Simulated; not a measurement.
# The hydrogen interstitial H_i (6-fold void) in NaZnF3 (Pnma) at charge 0

One charge state (0) of a hydrogen interstitial in NaZnF3 (Pnma), run in a cell of 80 host atoms with 1 H put in.

Main program and level: unnamed code; plane-wave PAW DFT, PBEsol; relaxation and single points of a defect supercell.

### 1. Starting point

The cell holds 81 atoms: 16 Na, 16 Zn, 48 F and 1 H. Cell: a = 10.980 Å, b = 10.980 Å, c = 10.980 Å, α = 118.7°, β = 90.2°, γ = 121.1°. It derives from NaZnF3 (space group Pnma). Nearest the centre at fractional (0.241, 0.451, 0.559): H81 at 0.00 Å, F50 at 1.88 Å, F65 at 1.89 Å, F53 at 1.93 Å, F74 at 1.94 Å, Na14 at 1.96 Å, Zn21 at 2.03 Å, Na6 at 2.51 Å.

The host's dielectric constants go in as inputs: 2.34 for the electrons alone, (8.15, 14.76, 7.91) with the ions, computed on the host (DFPT, PBEsol).

The cell's shortest repeat is 10.8 Å.

Spin is on, and the cell's moment is fixed at 1 μB.

### 2. Relaxation, PBEsol

Each atom starts 0.08 Å or so off its site in a random direction. Forces are taken at the zone centre alone. The electron count is odd, so at least one spin is unpaired; this run locks the moment at 1 μB.

Input file q0_M1.relax/input.yaml:

```yaml
crystal:
  lattice:
    - [-5.59544972, 7.75393959, 5.39792223]
    - [5.59544972, -7.75393959, 5.39792223]
    - [5.59544972, 7.75393959, -5.39792223]
  atoms:
    - { symbol: Na, position: [0.38315292, 0.47914882, 0.8459959] }
    - { symbol: Na, position: [0.38315292, 0.97914882, 0.3459959] }
    - { symbol: Na, position: [0.88315292, 0.47914882, 0.3459959] }
    - { symbol: Na, position: [0.88315292, 0.97914882, 0.8459959] }
    - { symbol: Na, position: [0.38315292, 0.03715702, 0.9040041] }
    - { symbol: Na, position: [0.38315292, 0.53715702, 0.4040041] }
    - { symbol: Na, position: [0.88315292, 0.03715702, 0.4040041] }
    - { symbol: Na, position: [0.88315292, 0.53715702, 0.9040041] }
    - { symbol: Na, position: [0.11684708, 0.46284298, 0.0959959] }
    - { symbol: Na, position: [0.11684708, 0.96284298, 0.5959959] }
    - { symbol: Na, position: [0.61684708, 0.46284298, 0.5959959] }
    - { symbol: Na, position: [0.61684708, 0.96284298, 0.0959959] }
    - { symbol: Na, position: [0.11684708, 0.02085118, 0.1540041] }
    - { symbol: Na, position: [0.11684708, 0.52085118, 0.6540041] }
    - { symbol: Na, position: [0.61684708, 0.02085118, 0.6540041] }
    - { symbol: Na, position: [0.61684708, 0.52085118, 0.1540041] }
    - { symbol: Zn, position: [0.0, 0.25, 0.75] }
    - { symbol: Zn, position: [0.0, 0.75, 0.25] }
    - { symbol: Zn, position: [0.5, 0.25, 0.25] }
    - { symbol: Zn, position: [0.5, 0.75, 0.75] }
    - { symbol: Zn, position: [0.25, 0.25, 0.5] }
    - { symbol: Zn, position: [0.25, 0.75, 0.0] }
    - { symbol: Zn, position: [0.75, 0.25, 0.0] }
    - { symbol: Zn, position: [0.75, 0.75, 0.5] }
    - { symbol: Zn, position: [0.0, 0.25, 0.25] }
    - { symbol: Zn, position: [0.0, 0.75, 0.75] }
    - { symbol: Zn, position: [0.5, 0.25, 0.75] }
    - { symbol: Zn, position: [0.5, 0.75, 0.25] }
    - { symbol: Zn, position: [0.25, 0.25, 0.0] }
    - { symbol: Zn, position: [0.25, 0.75, 0.5] }
    - { symbol: Zn, position: [0.75, 0.25, 0.5] }
    - { symbol: Zn, position: [0.75, 0.75, 0.0] }
    - { symbol: F, position: [0.07070169, 0.49810265, 0.87186043] }
    - { symbol: F, position: [0.07070169, 0.99810265, 0.37186043] }
    - { symbol: F, position: [0.57070169, 0.49810265, 0.37186043] }
    - { symbol: F, position: [0.57070169, 0.99810265, 0.87186043] }
    - { symbol: F, position: [0.37624222, 0.19884127, 0.37813957] }
    - { symbol: F, position: [0.37624222, 0.69884127, 0.87813957] }
    - { symbol: F, position: [0.87624222, 0.19884127, 0.87813957] }
    - { symbol: F, position: [0.87624222, 0.69884127, 0.37813957] }
    - { symbol: F, position: [0.42929831, 0.30115873, 0.92740095] }
    - { symbol: F, position: [0.42929831, 0.80115873, 0.42740095] }
    - { symbol: F, position: [0.92929831, 0.30115873, 0.42740095] }
    - { symbol: F, position: [0.92929831, 0.80115873, 0.92740095] }
    - { symbol: F, position: [0.12375778, 0.00189735, 0.82259905] }
    - { symbol: F, position: [0.12375778, 0.50189735, 0.32259905] }
    - { symbol: F, position: [0.62375778, 0.00189735, 0.32259905] }
    - { symbol: F, position: [0.62375778, 0.50189735, 0.82259905] }
    - { symbol: F, position: [0.42929831, 0.00189735, 0.12813957] }
    - { symbol: F, position: [0.42929831, 0.50189735, 0.62813957] }
    - { symbol: F, position: [0.92929831, 0.00189735, 0.62813957] }
    - { symbol: F, position: [0.92929831, 0.50189735, 0.12813957] }
    - { symbol: F, position: [0.12375778, 0.30115873, 0.62186043] }
    - { symbol: F, position: [0.12375778, 0.80115873, 0.12186043] }
    - { symbol: F, position: [0.62375778, 0.30115873, 0.12186043] }
    - { symbol: F, position: [0.62375778, 0.80115873, 0.62186043] }
    - { symbol: F, position: [0.07070169, 0.19884127, 0.07259905] }
    - { symbol: F, position: [0.07070169, 0.69884127, 0.57259905] }
    - { symbol: F, position: [0.57070169, 0.19884127, 0.57259905] }
    - { symbol: F, position: [0.57070169, 0.69884127, 0.07259905] }
    - { symbol: F, position: [0.37624222, 0.49810265, 0.17740095] }
    - { symbol: F, position: [0.37624222, 0.99810265, 0.67740095] }
    - { symbol: F, position: [0.87624222, 0.49810265, 0.67740095] }
    - { symbol: F, position: [0.87624222, 0.99810265, 0.17740095] }
    - { symbol: F, position: [0.17799203, 0.28381462, 0.35582259] }
    - { symbol: F, position: [0.17799203, 0.78381462, 0.85582259] }
    - { symbol: F, position: [0.67799203, 0.28381462, 0.85582259] }
    - { symbol: F, position: [0.67799203, 0.78381462, 0.35582259] }
    - { symbol: F, position: [0.17799203, 0.32216944, 0.89417741] }
    - { symbol: F, position: [0.17799203, 0.82216944, 0.39417741] }
    - { symbol: F, position: [0.67799203, 0.32216944, 0.39417741] }
    - { symbol: F, position: [0.67799203, 0.82216944, 0.89417741] }
    - { symbol: F, position: [0.32200797, 0.17783056, 0.10582259] }
    - { symbol: F, position: [0.32200797, 0.67783056, 0.60582259] }
    - { symbol: F, position: [0.82200797, 0.17783056, 0.60582259] }
    - { symbol: F, position: [0.82200797, 0.67783056, 0.10582259] }
    - { symbol: F, position: [0.32200797, 0.21618538, 0.64417741] }
    - { symbol: F, position: [0.32200797, 0.71618538, 0.14417741] }
    - { symbol: F, position: [0.82200797, 0.21618538, 0.14417741] }
    - { symbol: F, position: [0.82200797, 0.71618538, 0.64417741] }
  supercell: [1, 1, 1]
  defects:
    - { interstitial: { symbol: H, position: [0.241095, 0.45083, 0.559345] } }
basis:
  ecutwfc: 420
  xc_grid: 2
hamiltonian:
  xc: pbesol
kpoints:
  mp_grid: { grid: [1, 1, 1] }
magnetization:
  spin_polarized: true
  initial_magnetization: 1
  spin_locking: { lock_magnetization: hard }
scf:
  occupations: { method: fixed }
  max_iter: 100
output:
  forces: true
  charged_corrections: { epsilon: 2.34, static_epsilon: [8.15, 14.76, 7.91] }
relax:
  f_tol: 0.02
  max_steps: 80
  random_displacement: { amplitude: 0.08, seed: 8255 }
checkpoint:
  write: "../q0_M1.relax.run"
  compress: false
  write_wavefunctions: true
  write_every: 100000
```

Launch:

```bash
> dft run input.yaml --threads 4 --pin off --max-ram 6594MiB --backend cpu --events-out ev --progress --plain --runs-dir out
```

Numbers of over 12 decimals in the logs are rounded to 6 here.

What it wrote:

```text
[... repeated set-up lines and file paths are left out, and long positions are rounded to six places ...]
Engine: dft, aarch64-unknown-linux-gnu
Pseudopotentials: kind: paw
Pseudopotential: Na, paw, valence charge 9, recommended cutoff 420 eV (normal), Na.paw
Pseudopotential: Zn, paw, valence charge 12, recommended cutoff 420 eV (normal), Zn.paw
Pseudopotential: F, paw, valence charge 7, recommended cutoff 420 eV (normal), F.paw
Pseudopotential: H, paw, valence charge 1, recommended cutoff 420 eV (normal), H.paw
Functional definition: PBEsol
  exchange = pbesol_x
  correlation = pbesol_c
Crystal: 81 atoms, lattice volume = 936.794 Å³
Basis set: ecut = 420 eV, 18313 PW (Γ), exchange–correlation on 150×150×150 points (8 copies of the dense FFT grid, shifted against one another)
Bands: 418, of which v1, the nominal top of the filled ones, is band 337 counted from 1 (336 counted from 0)
Symmetry: 1 space group operations
k-points: 1
Non-local potential: Na, projectors of the file, l = 0: 3, l = 1: 2, l = 2: 1
Non-local potential: Zn, projectors of the file, l = 0: 2, l = 1: 2, l = 2: 3, l = 3: 1
Non-local potential: F, projectors of the file, l = 0: 2, l = 1: 2, l = 2: 1
Non-local potential: H, projectors of the file, l = 0: 2, l = 1: 1
PAW form: soft (Blöchl's): semilocal exchange-correlation on the pseudo side does not see the compensation charge
PAW frozen core: Na, regenerated for the run's functional, and the local potential with it (the file was generated under x = pbe(κ = 0.804, μ = 0.219515), c = pbe(β = 0.066725))
PAW frozen core: Zn, regenerated for the run's functional, and the local potential with it (the file was generated under x = pbe(κ = 0.804, μ = 0.219515), c = pbe(β = 0.066725))
PAW frozen core: F, regenerated for the run's functional, and the local potential with it (the file was generated under x = pbe(κ = 0.804, μ = 0.219515), c = pbe(β = 0.066725))
PAW one-centre angular grid: Na, 110 points (default); XC on 64 Gauss nodes
PAW one-centre angular grid: Zn, 590 points (default); XC on 64 Gauss nodes
PAW one-centre angular grid: F, 110 points (default); XC on 64 Gauss nodes
PAW one-centre angular grid: H, 110 points (default); XC on 64 Gauss nodes
Initial density: superposition of atomic densities (chi_scale 0.1, normalization cell, long waves kept (reshape's long-wave potential 0.08 eV rms))
Starting moments: Σ|m| = 1 μB on 81 of 81 sites
Initial wavefunctions: pseudopotential atomic-orbital guess
Functional: x = pbesol(κ = 0.804, μ = 0.123457), c = pbesol(β = 0.046)
SCF iter   1: F=—  HF=-114701.782313 eV  |F-HF|=—  |Δ(HF+E_count)|=         —  Δρ=9.84e-2 (↑9.71e-2 ↓9.84e-2)  dr2=2.40e2  dr2_m=1.06e-1  M=1.000 μB ∫|m|=1.008 μB  β_m=0.30  ethr=3.10e-3  ⟨swp⟩=5.0  Hψ=2430  notcnv=0  defer=154
preconditioner: auto → Resta (q_TF=auto, 2.582 Å⁻¹)  ε∞=3.3  [insulator: Δε(μ)=1.100 eV  Ē_g=20.245 eV  n_scr=278 (ndim 8)  ℏωp=30.7 eV  f_vac=0.014  ε∞_Penn≈3.3]
spin=Collinear: Resta preconditioning applied to the charge; magnetization (m = ρ↑ − ρ↓) channel mixes plain (no charge-response kernel on spin).
SCF iter   2: F=—  HF=-114631.967107 eV  |F-HF|=—  |Δ(HF+E_count)|=    6.98e1  Δρ=4.48e-2 (↑4.39e-2 ↓4.48e-2)  dr2=5.56e1  dr2_m=1.73e-1  M=1.000 μB ∫|m|=1.014 μB  β_m=0.40  ethr=3.10e-3  ⟨swp⟩=3.0  Hψ=1554  notcnv=0  defer=158
SCF iter   3: F=—  HF=-114610.587231 eV  |F-HF|=—  |Δ(HF+E_count)|=    2.14e1  Δρ=1.58e-2 (↑1.54e-2 ↓1.58e-2)  dr2=8.96e0  dr2_m=6.25e-2  M=1.000 μB ∫|m|=1.021 μB  β_m=0.58  ethr=3.10e-3  ⟨swp⟩=2.0  Hψ=1547  notcnv=0  defer=157
SCF iter   4: F=—  HF=-114606.091623 eV  |F-HF|=—  |Δ(HF+E_count)|=    4.50e0  Δρ=4.01e-3 (↑3.98e-3 ↓4.01e-3)  dr2=6.52e-1  dr2_m=5.93e-3  M=1.000 μB ∫|m|=1.031 μB  β_m=0.75  ethr=1.33e-3  ⟨swp⟩=2.0  Hψ=1449  notcnv=0  defer=157
SCF iter   5: F=—  HF=-114606.140848 eV  |F-HF|=—  |Δ(HF+E_count)|=   4.92e-2  Δρ=3.72e-3 (↑3.72e-3 ↓3.58e-3)  dr2=2.99e-1  dr2_m=2.86e-4  M=1.000 μB ∫|m|=1.034 μB  β_m=0.68  ethr=9.69e-5  ⟨swp⟩=3.0  Hψ=1327  notcnv=0  defer=159
SCF iter   6: F=—  HF=-114606.067405 eV  |F-HF|=—  |Δ(HF+E_count)|=   7.34e-2  Δρ=6.55e-4 (↑6.03e-4 ↓6.55e-4)  dr2=1.43e-2  dr2_m=4.65e-5  M=1.000 μB ∫|m|=1.033 μB  β_m=0.69  ethr=4.44e-5  ⟨swp⟩=3.0  Hψ=1329  notcnv=0  defer=159
SCF iter   7: F=—  HF=-114606.066257 eV  |F-HF|=—  |Δ(HF+E_count)|=   1.15e-3  Δρ=2.00e-4 (↑1.99e-4 ↓2.00e-4)  dr2=1.20e-3  dr2_m=3.51e-6  M=1.000 μB ∫|m|=1.033 μB  β_m=0.85  ethr=2.12e-6  ⟨swp⟩=2.0  Hψ=1497  notcnv=0  defer=159
SCF iter   8: F=—  HF=-114606.069289 eV  |F-HF|=—  |Δ(HF+E_count)|=   3.03e-3  Δρ=2.29e-4 (↑2.25e-4 ↓2.29e-4)  dr2=1.07e-3  dr2_m=7.77e-7  M=1.000 μB ∫|m|=1.033 μB  β_m=0.69  ethr=1.78e-7  ⟨swp⟩=2.0  Hψ=1326  notcnv=0  defer=159
SCF iter   9: F=—  HF=-114606.069011 eV  |F-HF|=—  |Δ(HF+E_count)|=   2.78e-4  Δρ=3.01e-5 (↑3.01e-5 ↓2.95e-5)  dr2=2.77e-5  dr2_m=5.42e-8  M=1.000 μB ∫|m|=1.033 μB  β_m=0.82  ethr=1.58e-7  ⟨swp⟩=2.0  Hψ=1324  notcnv=0  defer=159
SCF iter  10: F=—  HF=-114606.069031 eV  |F-HF|=—  |Δ(HF+E_count)|=   1.99e-5  Δρ=2.33e-5 (↑2.33e-5 ↓2.33e-5)  dr2=1.14e-5  dr2_m=4.69e-9  M=1.000 μB ∫|m|=1.033 μB  β_m=0.68  ethr=1.49e-9  ⟨swp⟩=4.0  Hψ=2572  notcnv=0
SCF iter  11: F=-114606.069027 eV  HF=-114606.069027 eV  |F-HF|=3.18e-7  |Δ(HF+E_count)|=   4.07e-6  Δρ=7.57e-6 (↑7.57e-6 ↓7.49e-6)  dr2=1.94e-6  dr2_m=4.16e-9  M=1.000 μB ∫|m|=1.033 μB  ethr=1.49e-9  ⟨swp⟩=4.0  Hψ=2170  notcnv=0
SCF 1 converged in 11 iterations: F = -114606.069027 eV  dr2 = 1.94e-6
  greatest PAW one-centre occupation: 0.999 electrons in one spin orbital (limit 2), on the Na atom at site 13 (counted from 0), in its partial waves of l = 0
relax step   1: F+E_penalty+E_count = -114606.06902703 eV  Δ(F+E_penalty+E_count) = +0.000e0 eV  max|allowed force component| = 1.226e0 eV/Å  Δτ_max = 0.0000 Å  (11 SCF iters, dr2 threshold 1.00e-5 eV, accepted)
[... the SCF cycles and remarks between the steps are left out from here to the last step ...]
relax step   2: F+E_penalty+E_count = -114607.04920025 eV  Δ(F+E_penalty+E_count) = -9.802e-1 eV  max|allowed force component| = 7.314e-1 eV/Å  Δτ_max = 0.0809 Å  (6 SCF iters, dr2 threshold 9.40e-5 eV, accepted)
relax step   3: F+E_penalty+E_count = -114607.74538273 eV  Δ(F+E_penalty+E_count) = -6.962e-1 eV  max|allowed force component| = 1.535e-1 eV/Å  Δτ_max = 0.2000 Å  (7 SCF iters, dr2 threshold 3.34e-5 eV, accepted)
relax step   4: F+E_penalty+E_count = -114607.77024270 eV  Δ(F+E_penalty+E_count) = -2.486e-2 eV  max|allowed force component| = 7.760e-2 eV/Å  Δτ_max = 0.0623 Å  (8 SCF iters, dr2 threshold 1.47e-6 eV, accepted)
relax step   5: F+E_penalty+E_count = -114607.77816585 eV  Δ(F+E_penalty+E_count) = -7.923e-3 eV  max|allowed force component| = 4.587e-2 eV/Å  Δτ_max = 0.0515 Å  (9 SCF iters, accepted)
relax step   6: F+E_penalty+E_count = -114607.77965375 eV  Δ(F+E_penalty+E_count) = -1.488e-3 eV  max|allowed force component| = 1.952e-2 eV/Å  Δτ_max = 0.0297 Å  (7 SCF iters, dr2 threshold 5.38e-7 eV, accepted)
relax step   7: F+E_penalty+E_count = -114607.77965377 eV  Δ(F+E_penalty+E_count) = -2.260e-8 eV  max|allowed force component| = 1.941e-2 eV/Å  Δτ_max = 0.0000 Å  (3 SCF iters, accepted)
SCF iter   1: F=—  HF=-114607.778848 eV  |F-HF|=—  |Δ(HF+E_count)|=         —  Δρ=8.91e-4 (↑8.91e-4 ↓8.30e-4)  dr2=9.87e-3  dr2_m=1.56e-3  M=1.000 μB ∫|m|=1.033 μB  β_m=0.30  ethr=1.31e-5  ⟨swp⟩=5.0  Hψ=1746  notcnv=0  defer=159
SCF iter   2: F=—  HF=-114607.778785 eV  |F-HF|=—  |Δ(HF+E_count)|=   6.35e-5  Δρ=6.28e-4 (↑6.28e-4 ↓5.72e-4)  dr2=4.81e-3  dr2_m=8.28e-4  M=1.000 μB ∫|m|=1.033 μB  β_m=0.63  ethr=1.47e-6  ⟨swp⟩=2.0  Hψ=1120  notcnv=0  defer=159
SCF iter   3: F=—  HF=-114607.779198 eV  |F-HF|=—  |Δ(HF+E_count)|=   4.14e-4  Δρ=8.43e-5 (↑8.43e-5 ↓7.33e-5)  dr2=1.47e-4  dr2_m=7.44e-6  M=1.000 μB ∫|m|=1.033 μB  β_m=0.63  ethr=7.14e-7  ⟨swp⟩=3.0  Hψ=1279  notcnv=0  defer=159
SCF iter   4: F=—  HF=-114607.779177 eV  |F-HF|=—  |Δ(HF+E_count)|=   2.13e-5  Δρ=3.54e-5 (↑3.37e-5 ↓3.54e-5)  dr2=3.58e-5  dr2_m=1.68e-6  M=1.000 μB ∫|m|=1.033 μB  β_m=0.69  ethr=2.19e-8  ⟨swp⟩=2.0  Hψ=1330  notcnv=0  defer=146
SCF iter   5: F=—  HF=-114607.780255 eV  |F-HF|=—  |Δ(HF+E_count)|=   1.08e-3  Δρ=1.93e-5 (↑1.93e-5 ↓1.90e-5)  dr2=1.00e-5  dr2_m=2.69e-7  M=1.000 μB ∫|m|=1.033 μB  β_m=0.67  ethr=5.32e-9  ⟨swp⟩=2.0  Hψ=1139  notcnv=0  defer=146
SCF iter   6: F=—  HF=-114607.780253 eV  |F-HF|=—  |Δ(HF+E_count)|=   1.55e-6  Δρ=5.39e-6 (↑4.84e-6 ↓5.39e-6)  dr2=1.18e-6  dr2_m=1.59e-8  M=1.000 μB ∫|m|=1.033 μB  β_m=0.66  ethr=1.49e-9  ⟨swp⟩=2.0  Hψ=1320  notcnv=0  defer=146
SCF iter   7: F=—  HF=-114607.780253 eV  |F-HF|=—  |Δ(HF+E_count)|=   9.62e-8  Δρ=1.86e-6 (↑1.64e-6 ↓1.86e-6)  dr2=1.42e-7  dr2_m=4.33e-9  M=1.000 μB ∫|m|=1.033 μB  β_m=0.82  ethr=1.75e-10  ⟨swp⟩=2.0  Hψ=1235  notcnv=0  defer=146
SCF iter   8: F=-114607.780253 eV  HF=-114607.780253 eV  |F-HF|=3.07e-8  |Δ(HF+E_count)|=   7.42e-8  Δρ=1.43e-6 (↑1.33e-6 ↓1.43e-6)  dr2=4.38e-8  dr2_m=3.87e-10  M=1.000 μB ∫|m|=1.033 μB  ethr=1.49e-11  ⟨swp⟩=3.5  Hψ=2157  notcnv=0
SCF 8 converged in 8 iterations: F = -114607.780253 eV  dr2 = 4.38e-8
relax step   8: F+E_penalty+E_count = -114607.78025302 eV  Δ(F+E_penalty+E_count) = -5.992e-4 eV  max|allowed force component| = 1.631e-2 eV/Å  Δτ_max = 0.0295 Å  (8 SCF iters, accepted)
NSCF: frozen V_eff on 1 k-points
the band table was solved once a step of the walk had ended and its energy, with any forces and stress, was formed, with the checks that follow a solve (3082 applications of the Hamiltonian). They found nothing against the state; [...]
SCF converged after 8 iterations
Stability checked in part: among states of this total moment the steps that led to this state did not find it unstable. No probe was made; neither looks for a lower state of another moment (fixed_total_moment; see scf.lower_state_search)
Magnetization: 1.0000 μB (337.0000 up, 336.0000 down)
Absolute magnetization: 1.0375 μB (∫|ρ↑−ρ↓|, with the PAW one-centre terms)
Spin contamination: 0.0030 ħ² per cell (⟨S²⟩ above its minimum at these occupations)
Per-site moments (μB) at R_I (Å): [(6.950201244814625e-5, 0.936412), (7.419324612226374e-5, 0.940280), (5.500658586205623e-5, 0.938671), [... 78 left out ...]
Free energy (F): -114607.780253 eV
Harris-Foulkes:  -114607.780253 eV  (|F-HF|=3.07e-8)
Internal energy: -114607.780253 eV  (E = F + TS)
E sigma→0 (E₀):  -114607.780253 eV
Fermi energy:    4.838467 (↑ 4.838467, ↓ 3.374709) eV
--- Per-component energies (eV) ---
  E_band       = -4489.018592
  E_kinetic    = 13952.212160
  E_local      = -72537.559079  (includes V_loc(G=0)·N_el)
  E_nonlocal   = 15411.869766
  E_hartree    = 27769.418604
  E_xc         = -6545.385847
  E_vxc        = -6487.393892  (∫ρ·V_xc dr)
  E_paw        = -42151.456381  (= ΣΔE_a)
  E_vpaw       = -10367.068183  (= ΣTr[D̂ρ^β])
  E_aug_tail   = 0.090996  (compensation charges beyond the density's cutoff)
  E_ewald      = -50522.640498
  E_core_change = 15.670026  (= ΣΔE_core)
  E_smearing   = -0.000000  (= −TS)
  E_closure    = 0.000000  (closes the sum)
  Σ components = -114607.780253   (vs F -114607.780253, Δ=0.00e0)
--- Forces (eV/Å), atoms counted from 1 ---
  atom   1  Na    -0.00129640     0.00005840    -0.00127933
  atom   2  Na     0.00110479    -0.00029520     0.00048449
  [... 3 atoms left out ...]
  atom   6  Na     0.00178148     0.00142000    -0.00627622
  [... 7 atoms left out ...]
  atom  14  Na     0.00436572    -0.00227081     0.00053837
  [... 5 atoms left out ...]
  atom  20  Zn    -0.00242211     0.00000167     0.00064158
  atom  21  Zn    -0.01631085     0.00593069     0.00134115
  [... 21 atoms left out ...]
  atom  43  F      0.00241816     0.00077372    -0.00286502
  [... 6 atoms left out ...]
  atom  50  F      0.00456317    -0.00254770     0.00034678
  [... 2 atoms left out ...]
  atom  53  F      0.00325867    -0.00005454    -0.00314226
  [... 11 atoms left out ...]
  atom  65  F      0.00203322    -0.00212168     0.00079016
  [... 8 atoms left out ...]
  atom  74  F     -0.00117337     0.00085965     0.00197875
  [... 6 atoms left out ...]
  atom  81  H      0.00373799    -0.00440663     0.00394026
  max |Σ_I F_I| component: 4.98e-5 eV/Å
--- Band table (eV) ---
  k-point 0 ↑: bands = ["-44.7332", "-44.7297", "-44.6792", "-44.6699", [... 410 left out ...] "16.9889", "17.0208", "17.1066", "17.1690"]
  k-point 0 ↓: bands = ["-44.7296", "-44.7287", "-44.6791", "-44.6698", [... 410 left out ...] "17.0108", "17.0430", "17.1197", "17.1915"]
--- Relaxed structure (8 steps of the walk, 8 accepted, 0 SCFs on fresh bases) ---
  F+E_penalty+E_count = -114607.78025302 eV   max|allowed force component| = 1.631e-2 eV/Å
  atoms:
    - { symbol: Na, position: [0.382861, 0.478353, 0.847328] }
    - { symbol: Na, position: [0.382556, 0.980479, 0.346833] }
    [... 3 atoms left out ...]
    - { symbol: Na, position: [0.385577, 0.543034, 0.399230] }
    [... 7 atoms left out ...]
    - { symbol: Na, position: [0.108299, 0.523075, 0.660925] }
    [... 5 atoms left out ...]
    - { symbol: Zn, position: [0.502021, 0.751032, 0.752662] }
    - { symbol: Zn, position: [0.254081, 0.257244, 0.501198] }
    [... 21 atoms left out ...]
    - { symbol: F, position: [0.932026, 0.300269, 0.427792] }
    [... 6 atoms left out ...]
    - { symbol: F, position: [0.449345, 0.511161, 0.644983] }
    [... 2 atoms left out ...]
    - { symbol: F, position: [0.117150, 0.292811, 0.623509] }
    [... 11 atoms left out ...]
    - { symbol: F, position: [0.181233, 0.273003, 0.331051] }
    [... 8 atoms left out ...]
    - { symbol: F, position: [0.323150, 0.681854, 0.609535] }
    [... 6 atoms left out ...]
    - { symbol: H, position: [0.244151, 0.436068, 0.539800] }
```

Run time: 2.5 min. Hardware: 4 threads of Arm Neoverse V2, shared host; peak memory 2.5 GiB.

[end of part 1 of 2]

[Logs are printed without paths, hosts, clocks, repeated set-up lines and the standing remarks that a program may print on its own settings, such as how far it seeks lower states.]

[Hosts, paths, dates, database ids (printed as entryN), source tags and the programs' standing remarks are cut or masked in the printed files.]

[A defect's name tells the site on which it was built; relaxed atoms can leave that site.]

[For some hosts the program warned that the k-mesh of the response run may be too coarse for force constants and the static dielectric constant; such warnings are not shown here.]
